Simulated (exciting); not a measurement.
Consider NaF (Villiaumite), space group Fm-3m.

```xyz
2
Lattice="0.0000 2.3200 2.3200 2.3200 0.0000 2.3200 2.3200 2.3200 0.0000" Properties=species:S:1:pos:R:3 pbc="T T T"
Na    0.0000    0.0000    0.0000
F     2.3200    2.3200    2.3200
```

Absorber: atom 1, with 6 F at 2.32 Å (octahedral, site symmetry m-3m). Method: exciting, all-electron LAPW+lo, PBEsol, exchange and screened direct term (singlet BSE), 6×6×6 shifted k points, 12 conduction bands, |G+q| up to 3 bohr⁻¹, full RPA screening with nempty = 31, Lorentzian half width 0.45 eV.

Question: What does the Na K spectrum look like, and is there a bound core exciton?

Bound core exciton? Yes on this mesh: the first bright state (over 5 % of the brightest) lies at -0.78 eV from the Kohn–Sham onset and at -0.97 eV from the lowest bare transition of its own mesh; weaker or dark states reach down to -2.42 eV. Maxima (height): 0.5 eV (0.78), 7.8 eV (1.00) and 17.1 eV (0.43).

Energy from the Kohn–Sham onset, core level to the lowest empty state found on the meshes used; Im ε in relative units:

```tsv
E (eV)	Im ε
-4.5	0.02
-4.0	0.03
-3.5	0.03
-3.0	0.04
-2.5	0.06
-2.0	0.09
-1.5	0.15
-1.0	0.32
-0.5	0.63
0.0	0.76
0.5	0.78
1.0	0.78
1.5	0.71
2.0	0.61
2.5	0.51
3.0	0.46
3.5	0.42
4.0	0.39
4.5	0.37
5.0	0.34
5.5	0.30
6.0	0.30
6.5	0.39
7.0	0.63
7.5	0.93
8.0	0.99
8.5	0.89
9.0	0.78
9.5	0.59
10.0	0.45
10.5	0.36
11.0	0.29
11.5	0.23
12.0	0.20
12.5	0.17
13.0	0.15
13.5	0.15
14.0	0.16
14.5	0.16
15.0	0.16
15.5	0.19
16.0	0.24
16.5	0.32
17.0	0.43
17.5	0.42
18.0	0.40
18.5	0.37
19.0	0.32
19.5	0.23
20.0	0.20
20.5	0.17
21.0	0.14
21.5	0.12
22.0	0.11
22.5	0.09
23.0	0.08
23.5	0.07
```

With 216 k points the binding energies are rough. The kernel cutoff is low for a compact core orbital, so the effect of exchange is a lower bound. The zero comes from the unshifted 5×5×5 ground-state mesh; it is exact only where the band minimum lies on that mesh. The Kohn–Sham onset, 1027 eV, is no photon energy (tabulated edge of the element: 1070.8 eV): the scale needs a rigid shift. No quasiparticle correction widens the gap or stretches the bands. Vibrations and energy-dependent lifetimes are left out. The structure is a published determination, not relaxed.

Measured cost of this study's runs, whether or not they are used above (exciting, PBEsol, LAPW, NaF, 2 atoms), all on 4 MPI ranks of Arm Neoverse V1, shared host:

| run | k-mesh | empty bands | runs | wall time |
| --- | --- | --- | --- | --- |
| SCF | 5×5×5 | – | 2 | 12 s each |
| core-level BSE | 6×6×6 | 12 | 1 | 9.3 min |

Each time is that of one step. Some steps read the files of earlier runs, which need not all be listed here.

[Banner, clock and machine lines of the logs are left out without a mark of their own.]

[Logs are printed without paths, hosts, clocks, repeated set-up lines and the standing remarks that a program may print on its own settings, such as how far it seeks lower states.]

[Hosts, paths, dates, database ids (printed as entryN), source tags and the programs' standing remarks are cut or masked in the printed files.]
